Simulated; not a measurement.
# The valence band of Eu as photoemission sees it

Aim: the valence spectrum of Eu from He I to hard X-rays, and which orbitals make each feature.

Calculated with an electronic-structure code; DFT, PBE, plane-wave PAW, default files, scalar-relativistic, in the first sound run; inputs show where later runs differ.

Most raw output is cut from this account.

The database entry behind the starting cell differs from later determinations by our own check (about 0.5 % long), so it need not match the best structure at ambient conditions.

## (1) The starting structure

Symmetry: Im-3m, No. 229, cubic system. Conventional cell: a = 4.606 Å, b = 4.606 Å, c = 4.606 Å, α = 90.00°, β = 90.00°, γ = 90.00°. Nearest to Eu lie 8 Eu at 3.99 Å.

## (2) Self-consistent run, DOS and bands

First the ground state, then the DOS by atom and shell, which the cross sections turn into spectra. The DOS is taken on a denser mesh than the density.

input.yaml reads:

```yaml
crystal:
  lattice:
    - [-2.303, 2.303, 2.303]
    - [2.303, -2.303, 2.303]
    - [2.303, 2.303, -2.303]
  atoms:
    - { symbol: Eu, position: [0.0, 0.0, 0.0], spin: 7.0 }
magnetization:
  spin_polarized: true
kpoints:
  mp_grid: { grid: [12, 12, 12] }
  band_path:
    path:
      - [[0.0, 0.0, 0.0], [0.5, -0.5, 0.5], [0.0, 0.0, 0.5], [0.0, 0.0, 0.0], [0.25, 0.25, 0.25], [0.5, -0.5, 0.5]]
      - [[0.25, 0.25, 0.25], [0.0, 0.0, 0.5]]
    npoints: 15
scf:
  occupations: { method: fermi_dirac, width: 0.05 }
  n_extra_bands: 8
hamiltonian:
  xc: pbe
  pseudopotentials: { kind: paw }
output:
  forces: true
  stress: true
  dos:
    projected: true
    de: 0.05
    e_range: [-36, 12]
    nscf_kmesh: { grid: [22, 22, 22] }
  fatbands: true
```

Launch:

```console
$ dft run input.yaml --threads 2 --pin off --max-ram 4096MiB --backend cpu --events-out ev --progress --plain --runs-dir out
```

Wall time 12 s (2 threads of Arm Neoverse V2, shared host); peak memory 0.47 GiB.

This step gave:

| Property | Result |
| --- | --- |
| free energy | -8766.4379 eV |
| energy at zero smearing | -8766.4310 eV |
| smearing term TS | 0.01388 eV |
| Fermi energy | 7.644 eV |
| magnetization | 7.337 μB |
| absolute magnetization | 7.337 μB |
| site moments | 7.081 μB |
| symmetry operations | 48 |
| pressure | -1.565 GPa |
| zero of energy | Fermi level |
| share of occupied states in no projected shell | 0.0023 of the occupied states in the window |
| DOS at the Fermi level | 1.510 states/eV/cell |

The electronic bands at the labelled points (eV, zero at the Fermi level; # counts the bands kept):

| point | up #7 | up #8 | up #9 | up #10 | down #1 | down #2 | down #3 | down #4 |
| --- | --- | --- | --- | --- | --- | --- | --- | --- |
| Γ | -0.44 | -0.41 | 1.71 | 1.71 | -3.45 | 2.65 | 2.65 | 2.65 |
| 0.47 of the way | -0.45 | -0.45 | 0.96 | 1.70 | -1.50 | 1.55 | 2.41 | 2.41 |
| H | -0.41 | -0.41 | -0.41 | 4.23 | -0.07 | -0.07 | 3.73 | 3.73 |
| 0.47 of the way | -0.42 | -0.30 | -0.23 | 1.78 | 0.13 | 0.40 | 2.31 | 2.52 |
| N | -0.44 | -0.43 | 0.46 | 0.51 | -0.83 | 1.15 | 1.34 | 3.82 |
| 0.47 of the way | -0.45 | -0.43 | 0.93 | 1.00 | -2.15 | 1.61 | 1.80 | 3.67 |
| Γ | -0.44 | -0.41 | 1.71 | 1.71 | -3.45 | 2.65 | 2.65 | 2.65 |
| 0.53 of the way | -0.45 | -0.45 | 0.60 | 0.60 | -1.56 | 1.32 | 1.32 | 3.99 |
| P | -0.45 | 0.02 | 0.02 | 0.02 | 0.79 | 0.79 | 0.79 | 3.32 |
| 0.53 of the way | -0.41 | -0.14 | -0.14 | 0.42 | 0.53 | 0.53 | 0.98 | 3.70 |
| H | -0.41 | -0.41 | -0.41 | 4.23 | -0.07 | -0.07 | 3.73 | 3.73 |
| jump to P | -0.45 | 0.02 | 0.02 | 0.02 | 0.79 | 0.79 | 0.79 | 3.32 |
| 0.47 of the way | -0.45 | -0.45 | 0.20 | 0.24 | -0.11 | 0.94 | 1.01 | 3.85 |
| N | -0.44 | -0.43 | 0.46 | 0.51 | -0.83 | 1.15 | 1.34 | 3.82 |

Of the projections kept (Eu s, Eu d, Eu f, not projected), the largest for each band there; the rest of the weight can lie on other orbitals:

| point | up #7 | up #8 | up #9 | up #10 | down #1 | down #2 | down #3 | down #4 |
| --- | --- | --- | --- | --- | --- | --- | --- | --- |
| Γ | Eu f 1.00 | Eu f 1.00 | Eu d 1.00 | Eu d 1.00 | Eu s 1.00 | Eu d 1.00 | Eu d 1.00 | Eu d 1.00 |
| H | Eu f 1.00 | Eu f 1.00 | Eu f 1.00 | not projected 1.00 | Eu d 1.00 | Eu d 1.00 | Eu f 0.76 | Eu f 0.76 |
| N | Eu f 1.00 | Eu f 1.00 | not projected 0.96 | Eu d 1.00 | Eu d 0.80 | not projected 0.96 | Eu d 1.00 | Eu f 0.94 |
| Γ | Eu f 1.00 | Eu f 1.00 | Eu d 1.00 | Eu d 1.00 | Eu s 1.00 | Eu d 1.00 | Eu d 1.00 | Eu d 1.00 |
| P | Eu f 1.00 | Eu d 0.92 | Eu d 0.92 | Eu d 0.92 | Eu d 0.93 | Eu d 0.93 | Eu d 0.93 | Eu s 0.53 |
| H | Eu f 1.00 | Eu f 1.00 | Eu f 1.00 | not projected 1.00 | Eu d 1.00 | Eu d 1.00 | Eu f 0.76 | Eu f 0.76 |

The DOS has structure finer than the step of the table below, so its rows give means over 1 eV, whole bins alone (the curve runs from -22.1 to 2.67 eV). Peaks (eV: height): total -20.4: 13.3, -18.0: 10.9, -0.5: 38.5; Eu 4f -0.5: 37.2; Eu 5d -0.7: 1.09, 0.1: 1.93, 0.9: 2.40; Eu 6s -18.2: 0.0538, -1.5: 0.325, 0.4: 0.105, 1.1: 0.129; Eu 6p* -0.5: 0.0859, 0.4: 0.270, 1.1: 0.333.

* holds the states left over by the projection beside any projected weight of its own. Table of DOS by E, zero at the Fermi level; means over each step; values in states/eV/cell:

| E (eV) | total | Eu 4f | Eu 5d | Eu 6s | Eu 6p* | Eu 5p |
| --- | --- | --- | --- | --- | --- | --- |
| -21 | 1.48 | 1.9e-4 | 0.0132 | 0.00488 | 0 | 1.46 |
| -20 | 1.52 | 1.5e-4 | 0.00649 | 0.00201 | 0 | 1.51 |
| -19 | 0 | 0 | 0 | 0 | 0 | 0 |
| -18 | 3.00 | 4.4e-4 | 0.0259 | 0.00960 | 0 | 2.96 |
| -17 | 0 | 0 | 0 | 0 | 0 | 0 |
| -16 | 0 | 0 | 0 | 0 | 0 | 0 |
| -15 | 0 | 0 | 0 | 0 | 0 | 0 |
| -14 | 0 | 0 | 0 | 0 | 0 | 0 |
| -13 | 0 | 0 | 0 | 0 | 0 | 0 |
| -12 | 0 | 0 | 0 | 0 | 0 | 0 |
| -11 | 0 | 0 | 0 | 0 | 0 | 0 |
| -10 | 0 | 0 | 0 | 0 | 0 | 0 |
| -9 | 0 | 0 | 0 | 0 | 0 | 0 |
| -8 | 0 | 0 | 0 | 0 | 0 | 0 |
| -7 | 0 | 0 | 0 | 0 | 0 | 0 |
| -6 | 0 | 0 | 0 | 0 | 0 | 0 |
| -5 | 0 | 0 | 0 | 0 | 0 | 0 |
| -4 | 0.0364 | 0 | 7.5e-4 | 0.0353 | 2.8e-4 | 0 |
| -3 | 0.200 | 8.4e-5 | 0.0215 | 0.176 | 0.00316 | 0 |
| -2 | 0.457 | 0.00222 | 0.160 | 0.283 | 0.0117 | 0 |
| -1 | 3.96 | 3.02 | 0.656 | 0.260 | 0.0275 | 0 |
| 0 | 5.35 | 3.94 | 1.20 | 0.105 | 0.104 | 0 |
| 1 | 2.10 | 0.0517 | 1.85 | 0.0698 | 0.133 | 0 |
| 2 | 1.17 | 0.0376 | 1.06 | 0.0414 | 0.0287 | 0 |

Simulated valence spectra by photon energy, shown to 13 eV, since a deeper line would dwarf them at some energies; the 100 % can be that line's tail at the edge; this run's widths, added to any smearing of the DOS itself: Gaussian 0.35 eV, Lorentzian 0.2 eV plus 0.05 an eV of depth. Table of intensity by binding energy, zero at the Fermi level; values in % of the maximum within 13 eV:

| binding energy (eV) | 21.2 eV | 100 eV | 250 eV | 1486.7 eV | 9251.7 eV |
| --- | --- | --- | --- | --- | --- |
| -1.0 | 1.68 | 1.09 | 1.09 | 1.13 | 1.91 |
| -0.5 | 4.36 | 2.58 | 2.58 | 2.66 | 3.83 |
| 0.0 | 30.9 | 14.3 | 14.3 | 14.9 | 20.1 |
| 0.5 | 98.4 | 97.3 | 97.3 | 97.3 | 97.7 |
| 1.0 | 43.7 | 13.8 | 13.8 | 14.9 | 27.9 |
| 1.5 | 23.2 | 2.69 | 2.69 | 3.54 | 15.9 |
| 2.0 | 10.7 | 1.14 | 1.14 | 1.61 | 11.1 |
| 2.5 | 4.92 | 0.632 | 0.628 | 0.911 | 8.26 |
| 3.0 | 2.27 | 0.402 | 0.398 | 0.573 | 6.02 |
| 3.5 | 1.06 | 0.276 | 0.274 | 0.379 | 3.90 |
| 4.0 | 0.557 | 0.200 | 0.199 | 0.264 | 2.38 |
| 4.5 | 0.364 | 0.152 | 0.151 | 0.199 | 1.60 |
| 5.0 | 0.268 | 0.121 | 0.120 | 0.165 | 1.46 |
| 5.5 | 0.209 | 0.0986 | 0.0979 | 0.143 | 1.45 |
| 6.0 | 0.167 | 0.0823 | 0.0817 | 0.128 | 1.50 |
| 6.5 | 0.138 | 0.0701 | 0.0694 | 0.119 | 1.57 |
| 7.0 | 0.115 | 0.0608 | 0.0600 | 0.112 | 1.67 |
| 7.5 | 0.0982 | 0.0535 | 0.0527 | 0.109 | 1.79 |
| 8.0 | 0.0846 | 0.0478 | 0.0469 | 0.108 | 1.93 |
| 8.5 | 0.0737 | 0.0432 | 0.0423 | 0.109 | 2.10 |
| 9.0 | 0.0648 | 0.0397 | 0.0386 | 0.111 | 2.30 |
| 9.5 | 0.0574 | 0.0369 | 0.0357 | 0.116 | 2.53 |
| 10.0 | 0.0512 | 0.0348 | 0.0335 | 0.123 | 2.81 |
| 10.5 | 0.0460 | 0.0333 | 0.0318 | 0.132 | 3.14 |
| 11.0 | 0.0415 | 0.0324 | 0.0307 | 0.143 | 3.54 |
| 11.5 | - | 0.0320 | 0.0301 | 0.158 | 4.03 |
| 12.0 | - | 0.0322 | 0.0301 | 0.177 | 4.63 |
| 12.5 | - | 0.0331 | 0.0306 | 0.202 | 5.38 |

Maxima picked by a test of local sharpness, so broad peaks and shoulders can be missing; peaks within 0.45 eV of a curve's cut are left out. Valence peaks, by row:

| photon energy (eV) | binding energy (eV) | height (% of the maximum within 13 eV) | main shell | its share (%) |
| --- | --- | --- | --- | --- |
| 21.2 | 0.5 | 100 | Eu 4f | 53.07 |
| 100 | 0.5 | 100 | Eu 4f | 99.87 |
| 250 | 0.5 | 100 | Eu 4f | 99.87 |
| 1487 | 20.5 | 11.18 | Eu 5p | 99.7 |
| 1487 | 18.15 | 12.08 | Eu 5p | 99.62 |
| 1487 | 0.5 | 100 | Eu 4f | 98.21 |
| 9252 | 20.5 | 323.8 | Eu 5p | 99.91 |
| 9252 | 18.15 | 349.8 | Eu 5p | 99.89 |
| 9252 | 0.5 | 100 | Eu 4f | 82.66 |

Recipe: projected DOS times atomic cross section and asymmetry factor (unpolarised light, 54.7° from the beam), occupied states only, Fermi edge at 20 K, a Lorentzian width of 0.2 eV growing by 0.05 eV per eV of binding energy, and a resolution of 0.35 eV. Curves are cut 10 eV under the photon energy, above any shell that the free atom's threshold puts out of reach, or at the lower edge of the window: 11.2 eV at 21.2 eV, 22.1 eV at 100 eV, 22.1 eV at 250 eV, 22.1 eV at 1486.7 eV and 22.1 eV at 9251.7 eV. A star in tables and legends marks shells that hold the states left over by the projection (0.2 % of the filled ones), a stand-in for orbitals that the files don't project on. Matrix elements of the solid and inelastic losses aren't modelled, nor non-dipole terms, which matter above 3 keV.

How the area divides among the shells (%):

| shell | 21.2 eV | 100 eV | 250 eV | 1486.7 eV | 9251.7 eV |
| --- | --- | --- | --- | --- | --- |
| Eu 6s | 0.2 | 0.1 | 0.1 | 0.4 | 1.6 |
| Eu 5p | 0.0 | 5.5 | 4.7 | 38.5 | 92.7 |
| Eu 5d | 68.7 | 0.3 | 0.3 | 2.6 | 1.5 |
| Eu 4f | 30.9 | 94.1 | 94.9 | 58.4 | 4.1 |

Cross sections used, in Mb an electron:

| shell | 21.2 eV | 100 eV | 250 eV | 1486.7 eV | 9251.7 eV |
| --- | --- | --- | --- | --- | --- |
| Eu 6s | 0.012 | 0.0070 | 0.0022 | 1.4e-4 | 4.7e-6 |
| Eu 5p | - | 0.055 | 0.019 | 0.0017 | 3.8e-5 |
| Eu 5d | 2.6 | 0.013 | 0.0051 | 5.5e-4 | 2.9e-6 |
| Eu 4f | 0.21 | 0.80 | 0.31 | 0.0022 | 1.4e-6 |

At the Fermi level the DOS is 1.51 states/eV a cell, and on the broadened curves Eu 5d holds 81 % of the total there.

## (3) With spin–orbit coupling

This step: DFT, PBE, plane-wave PAW, default files, with spin-orbit coupling.

Spin–orbit coupling splits and shifts levels of heavy atoms, so the bands are solved again with spinors.

Changes to input.yaml since step 2:

```diff
@@ -6,5 +6,6 @@
   atoms:
-    - { symbol: Eu, position: [0.0, 0.0, 0.0], spin: 7.0 }
+    - { symbol: Eu, position: [0.0, 0.0, 0.0], spin: 7.0, spin_axis: [0, 0, 1] }
 magnetization:
-  spin_polarized: true
+  noncollinear: true
+  spin_orbit: true
 kpoints:
@@ -18,6 +19,6 @@
   occupations: { method: fermi_dirac, width: 0.05 }
-  n_extra_bands: 8
+  n_extra_bands: 16
 hamiltonian:
   xc: pbe
-  pseudopotentials: { kind: paw }
+  pseudopotentials: { kind: paw_fr }
 output:
@@ -30,2 +31,3 @@
     nscf_kmesh: { grid: [22, 22, 22] }
+    method: { smearing: { sigma: 0.08, scheme: gaussian } }
   fatbands: true
```

The job ended after 3.1 min (2 threads; peak memory 1.3 GiB; 6.1 min of CPU time).

This step gave:

```
free energy                                    : -8775.6875 eV
energy at zero smearing                        : -8775.6794 eV
smearing term TS                               : 0.01619 eV
Fermi energy                                   : 7.633 eV
magnetization                                  : 7.299 μB
absolute magnetization                         : 7.299 μB
symmetry operations                            : 8
pressure                                       : -1.743 GPa
share of occupied states in no projected shell : 0.0025 of the occupied states in the window
DOS at the Fermi level                         : 1.659 states/eV/cell
```

The electronic bands at the labelled points (eV, zero at the Fermi level; # counts the bands kept):

| point | #6 | #7 | #8 | #9 | #10 | #11 | #12 | #13 |
| --- | --- | --- | --- | --- | --- | --- | --- | --- |
| Γ | -0.47 | -0.44 | -0.32 | -0.24 | 1.65 | 1.69 | 1.74 | 2.58 |
| 0.47 of the way | -0.51 | -0.48 | -0.35 | -0.27 | 0.95 | 1.54 | 1.67 | 1.68 |
| H | -0.56 | -0.38 | -0.32 | -0.25 | -0.06 | -0.06 | 3.56 | 3.58 |
| 0.47 of the way | -0.50 | -0.33 | -0.33 | -0.14 | 0.13 | 0.41 | 1.75 | 1.81 |
| N | -0.48 | -0.44 | -0.32 | -0.27 | 0.44 | 0.50 | 1.14 | 1.33 |
| 0.47 of the way | -0.48 | -0.47 | -0.34 | -0.26 | 0.92 | 0.98 | 1.60 | 1.79 |
| Γ | -0.47 | -0.44 | -0.32 | -0.24 | 1.65 | 1.69 | 1.74 | 2.58 |
| 0.53 of the way | -0.51 | -0.44 | -0.35 | -0.26 | 0.57 | 0.60 | 1.30 | 1.33 |
| P | -0.35 | -0.28 | -0.06 | -0.01 | 0.07 | 0.72 | 0.81 | 0.88 |
| 0.53 of the way | -0.42 | -0.31 | -0.17 | -0.10 | 0.41 | 0.50 | 0.57 | 0.98 |
| H | -0.56 | -0.38 | -0.32 | -0.25 | -0.06 | -0.06 | 3.56 | 3.58 |
| jump to P | -0.35 | -0.28 | -0.06 | -0.01 | 0.07 | 0.72 | 0.81 | 0.88 |
| 0.47 of the way | -0.43 | -0.33 | -0.28 | -0.12 | 0.17 | 0.26 | 0.90 | 1.05 |
| N | -0.48 | -0.44 | -0.32 | -0.27 | 0.44 | 0.50 | 1.14 | 1.33 |

Of the projections kept (Eu s, Eu d, Eu f, not projected), the largest for each band there; the rest of the weight can lie on other orbitals:

| point | #6 | #7 | #8 | #9 | #10 | #11 | #12 | #13 |
| --- | --- | --- | --- | --- | --- | --- | --- | --- |
| Γ | Eu f 1.00 | Eu f 1.00 | Eu f 1.00 | Eu f 1.00 | Eu d 1.00 | Eu d 1.00 | Eu d 1.00 | Eu d 1.00 |
| H | Eu f 1.00 | Eu f 1.00 | Eu f 1.00 | Eu f 1.00 | Eu d 1.00 | Eu d 1.00 | Eu f 0.56 | Eu f 0.50 |
| N | Eu f 1.00 | Eu f 0.98 | Eu f 1.00 | Eu f 0.97 | not projected 0.94 | Eu d 1.00 | not projected 0.96 | Eu d 1.00 |
| Γ | Eu f 1.00 | Eu f 1.00 | Eu f 1.00 | Eu f 1.00 | Eu d 1.00 | Eu d 1.00 | Eu d 1.00 | Eu d 1.00 |
| P | Eu f 1.00 | Eu f 0.85 | Eu d 0.79 | Eu d 0.92 | Eu d 0.94 | Eu d 0.94 | Eu d 0.94 | Eu d 0.94 |
| H | Eu f 1.00 | Eu f 1.00 | Eu f 1.00 | Eu f 1.00 | Eu d 1.00 | Eu d 1.00 | Eu f 0.56 | Eu f 0.50 |

Side by side:

| quantity | this run | base run | difference |
| --- | --- | --- | --- |
| DOS at the Fermi level (states/eV/cell) | 1.6587 | 1.5102 | 0.149 |

Of the bands kept, 3 cross the Fermi level on this path (spinor bands, one electron each).

## (4) With a Hubbard U

This step: DFT, PBE+U, plane-wave PAW, default files, scalar-relativistic.

Semilocal functionals spread d and f electrons too much; a Hubbard U localises them.

input.yaml reads:

```yaml
crystal:
  lattice:
    - [-2.303, 2.303, 2.303]
    - [2.303, -2.303, 2.303]
    - [2.303, 2.303, -2.303]
  atoms:
    - { symbol: Eu, position: [0.0, 0.0, 0.0], spin: 7.0 }
magnetization:
  spin_polarized: true
kpoints:
  mp_grid: { grid: [12, 12, 12] }
  band_path:
    path:
      - [[0.0, 0.0, 0.0], [0.5, -0.5, 0.5], [0.0, 0.0, 0.5], [0.0, 0.0, 0.0], [0.25, 0.25, 0.25], [0.5, -0.5, 0.5]]
      - [[0.25, 0.25, 0.25], [0.0, 0.0, 0.5]]
    npoints: 15
scf:
  occupations: { method: fermi_dirac, width: 0.05 }
  n_extra_bands: 8
hamiltonian:
  xc: pbe
  pseudopotentials: { kind: paw }
  hubbard: [{ species: Eu, l: f, u_eff: 6 }]
output:
  forces: true
  stress: true
  dos:
    projected: true
    de: 0.05
    e_range: [-36, 12]
    nscf_kmesh: { grid: [22, 22, 22] }
  fatbands: true
```

It took 16 s on 2 threads; peak memory 0.58 GiB.

Numbers from this step:

```yaml
free_energy: -8766.3040 eV
energy_at_zero_smearing: -8766.2981 eV
smearing_term_ts: 0.01172 eV
fermi_energy: 7.651 eV
magnetization: 7.362 μB
absolute_magnetization: 7.362 μB
site_moments: 7.142 μB
symmetry_operations: 48
pressure: -0.3334 GPa
share_of_occupied_states_in_no_projected_shell: 0.002 of the occupied states in the window
dos_at_the_fermi_level: 1.224 states/eV/cell
```

Electronic bands along the path, in eV, zero at the Fermi level; # counts the bands kept:

| point | up #8 | up #9 | up #10 | up #11 | down #1 | down #2 | down #3 | down #4 |
| --- | --- | --- | --- | --- | --- | --- | --- | --- |
| Γ | -2.75 | 1.83 | 1.83 | 1.83 | -3.48 | 2.75 | 2.75 | 2.75 |
| 0.47 of the way | -2.21 | 0.97 | 1.79 | 1.79 | -1.51 | 1.68 | 2.57 | 2.57 |
| H | -0.80 | -0.80 | 4.31 | 4.31 | -0.06 | -0.06 | 4.86 | 4.86 |
| 0.47 of the way | -0.56 | -0.32 | 1.84 | 1.93 | 0.15 | 0.42 | 2.53 | 2.70 |
| N | -1.50 | 0.48 | 0.61 | 3.16 | -0.83 | 1.19 | 1.40 | 4.24 |
| 0.47 of the way | -2.78 | 0.98 | 1.09 | 3.08 | -2.16 | 1.71 | 1.89 | 4.13 |
| Γ | -2.75 | 1.83 | 1.83 | 1.83 | -3.48 | 2.75 | 2.75 | 2.75 |
| 0.53 of the way | -2.23 | 0.66 | 0.66 | 3.45 | -1.56 | 1.40 | 1.40 | 4.56 |
| P | 0.08 | 0.08 | 0.08 | 3.32 | 0.82 | 0.82 | 0.82 | 3.91 |
| 0.53 of the way | -0.18 | -0.18 | 0.41 | 3.37 | 0.56 | 0.56 | 1.06 | 4.28 |
| H | -0.80 | -0.80 | 4.31 | 4.31 | -0.06 | -0.06 | 4.86 | 4.86 |
| jump to P | 0.08 | 0.08 | 0.08 | 3.32 | 0.82 | 0.82 | 0.82 | 3.91 |
| 0.47 of the way | -0.78 | 0.23 | 0.31 | 3.48 | -0.10 | 0.96 | 1.06 | 4.53 |
| N | -1.50 | 0.48 | 0.61 | 3.16 | -0.83 | 1.19 | 1.40 | 4.24 |

Of the projections kept (Eu s, Eu d, Eu f, not projected), the largest for each band there; the rest of the weight can lie on other orbitals:

| point | up #8 | up #9 | up #10 | up #11 | down #1 | down #2 | down #3 | down #4 |
| --- | --- | --- | --- | --- | --- | --- | --- | --- |
| Γ | Eu f 1.00 | Eu d 1.00 | Eu d 1.00 | Eu d 1.00 | Eu s 1.00 | Eu d 1.00 | Eu d 1.00 | Eu d 1.00 |
| H | Eu d 1.00 | Eu d 1.00 | not projected 1.00 | not projected 1.00 | Eu d 1.00 | Eu d 1.00 | not projected 0.92 | not projected 0.92 |
| N | Eu d 0.81 | not projected 0.99 | Eu d 1.00 | Eu d 0.92 | Eu d 0.79 | not projected 0.99 | Eu d 1.00 | Eu d 0.90 |
| Γ | Eu f 1.00 | Eu d 1.00 | Eu d 1.00 | Eu d 1.00 | Eu s 1.00 | Eu d 1.00 | Eu d 1.00 | Eu d 1.00 |
| P | Eu d 0.95 | Eu d 0.95 | Eu d 0.95 | Eu s 0.99 | Eu d 0.93 | Eu d 0.93 | Eu d 0.93 | Eu s 0.94 |
| H | Eu d 1.00 | Eu d 1.00 | not projected 1.00 | not projected 1.00 | Eu d 1.00 | Eu d 1.00 | not projected 0.92 | not projected 0.92 |

Side by side:

| quantity | this run | base run | difference |
| --- | --- | --- | --- |
| DOS at the Fermi level (states/eV/cell) | 1.2238 | 1.5102 | -0.286 |

Of the bands kept, 5 cross the Fermi level on this path, both spins counted.

## (5) With LDA

This step: DFT, LDA, plane-wave PAW, default files, scalar-relativistic.

The run is repeated with LDA on the same cell, to see how much the levels hang on the functional.

Changes to input.yaml since step 4:

```diff
@@ -20,5 +20,4 @@
 hamiltonian:
-  xc: pbe
+  xc: lda
   pseudopotentials: { kind: paw }
-  hubbard: [{ species: Eu, l: f, u_eff: 6 }]
 output:
```

Wall time 12 s (2 threads); peak memory 0.46 GiB.

This step gave:

| Quantity | Value |
| --- | --- |
| free energy | -8565.4350 eV |
| energy at zero smearing | -8565.4291 eV |
| smearing term TS | 0.01182 eV |
| Fermi energy | 7.374 eV |
| magnetization | 7.269 μB |
| absolute magnetization | 7.269 μB |
| site moments | 7.056 μB |
| pressure | -3.553 GPa |
| share of occupied states in no projected shell | 0.0018 of the occupied states in the window |
| DOS at the Fermi level | 1.328 states/eV/cell |

Electronic bands along the path, in eV, zero at the Fermi level; # counts the bands kept:

| point | up #7 | up #8 | up #9 | up #10 | down #1 | down #2 | down #3 | down #4 |
| --- | --- | --- | --- | --- | --- | --- | --- | --- |
| Γ | -0.43 | -0.39 | 1.62 | 1.62 | -3.52 | 2.54 | 2.54 | 2.54 |
| 0.47 of the way | -0.45 | -0.45 | 0.98 | 1.65 | -1.55 | 1.48 | 2.33 | 2.33 |
| H | -0.41 | -0.41 | -0.41 | 4.27 | -0.12 | -0.12 | 3.58 | 3.58 |
| 0.47 of the way | -0.42 | -0.29 | -0.19 | 1.74 | 0.07 | 0.37 | 2.20 | 2.44 |
| N | -0.43 | -0.41 | 0.46 | 0.57 | -0.91 | 1.16 | 1.26 | 3.65 |
| 0.47 of the way | -0.44 | -0.41 | 0.93 | 0.93 | -2.21 | 1.54 | 1.71 | 3.53 |
| Γ | -0.43 | -0.39 | 1.62 | 1.62 | -3.52 | 2.54 | 2.54 | 2.54 |
| 0.53 of the way | -0.44 | -0.44 | 0.57 | 0.57 | -1.61 | 1.25 | 1.25 | 3.81 |
| P | -0.45 | 0.05 | 0.05 | 0.05 | 0.76 | 0.76 | 0.76 | 3.13 |
| 0.53 of the way | -0.41 | -0.09 | -0.09 | 0.39 | 0.50 | 0.50 | 0.89 | 3.56 |
| H | -0.41 | -0.41 | -0.41 | 4.27 | -0.12 | -0.12 | 3.58 | 3.58 |
| jump to P | -0.45 | 0.05 | 0.05 | 0.05 | 0.76 | 0.76 | 0.76 | 3.13 |
| 0.47 of the way | -0.44 | -0.44 | 0.22 | 0.28 | -0.17 | 0.94 | 0.95 | 3.67 |
| N | -0.43 | -0.41 | 0.46 | 0.57 | -0.91 | 1.16 | 1.26 | 3.65 |

Of the projections kept (Eu s, Eu d, Eu f, not projected), the largest for each band there; the rest of the weight can lie on other orbitals:

| point | up #7 | up #8 | up #9 | up #10 | down #1 | down #2 | down #3 | down #4 |
| --- | --- | --- | --- | --- | --- | --- | --- | --- |
| Γ | Eu f 1.00 | Eu f 1.00 | Eu d 1.00 | Eu d 1.00 | Eu s 1.00 | Eu d 1.00 | Eu d 1.00 | Eu d 1.00 |
| H | Eu f 1.00 | Eu f 1.00 | Eu f 1.00 | not projected 1.00 | Eu d 1.00 | Eu d 1.00 | Eu f 0.80 | Eu f 0.80 |
| N | Eu f 1.00 | Eu f 1.00 | Eu d 1.00 | not projected 0.97 | Eu d 0.80 | not projected 0.96 | Eu d 1.00 | Eu f 0.95 |
| Γ | Eu f 1.00 | Eu f 1.00 | Eu d 1.00 | Eu d 1.00 | Eu s 1.00 | Eu d 1.00 | Eu d 1.00 | Eu d 1.00 |
| P | Eu f 1.00 | Eu d 0.93 | Eu d 0.93 | Eu d 0.93 | Eu d 0.94 | Eu d 0.94 | Eu d 0.94 | Eu s 0.53 |
| H | Eu f 1.00 | Eu f 1.00 | Eu f 1.00 | not projected 1.00 | Eu d 1.00 | Eu d 1.00 | Eu f 0.80 | Eu f 0.80 |

Side by side:

| quantity | this run | base run | difference |
| --- | --- | --- | --- |
| DOS at the Fermi level (states/eV/cell) | 1.3282 | 1.5102 | -0.182 |

Of the bands kept, 4 cross the Fermi level on this path, both spins counted.

[end of part 1 of 2]

[Logs are printed without paths, hosts, clocks, repeated set-up lines and the standing remarks that a program may print on its own settings, such as how far it seeks lower states.]

[Hosts, paths, dates, database ids (printed as entryN), source tags and the programs' standing remarks are cut or masked in the printed files.]

[Maps of the electrostatic potential energy from the program leave out the sawtooth potential of an applied field or a dipole correction, so their vacuum need not be flat; work functions include it.]

[Peak lists hold at most the 14 tallest peaks of each spectrum; further lines can be left out.]
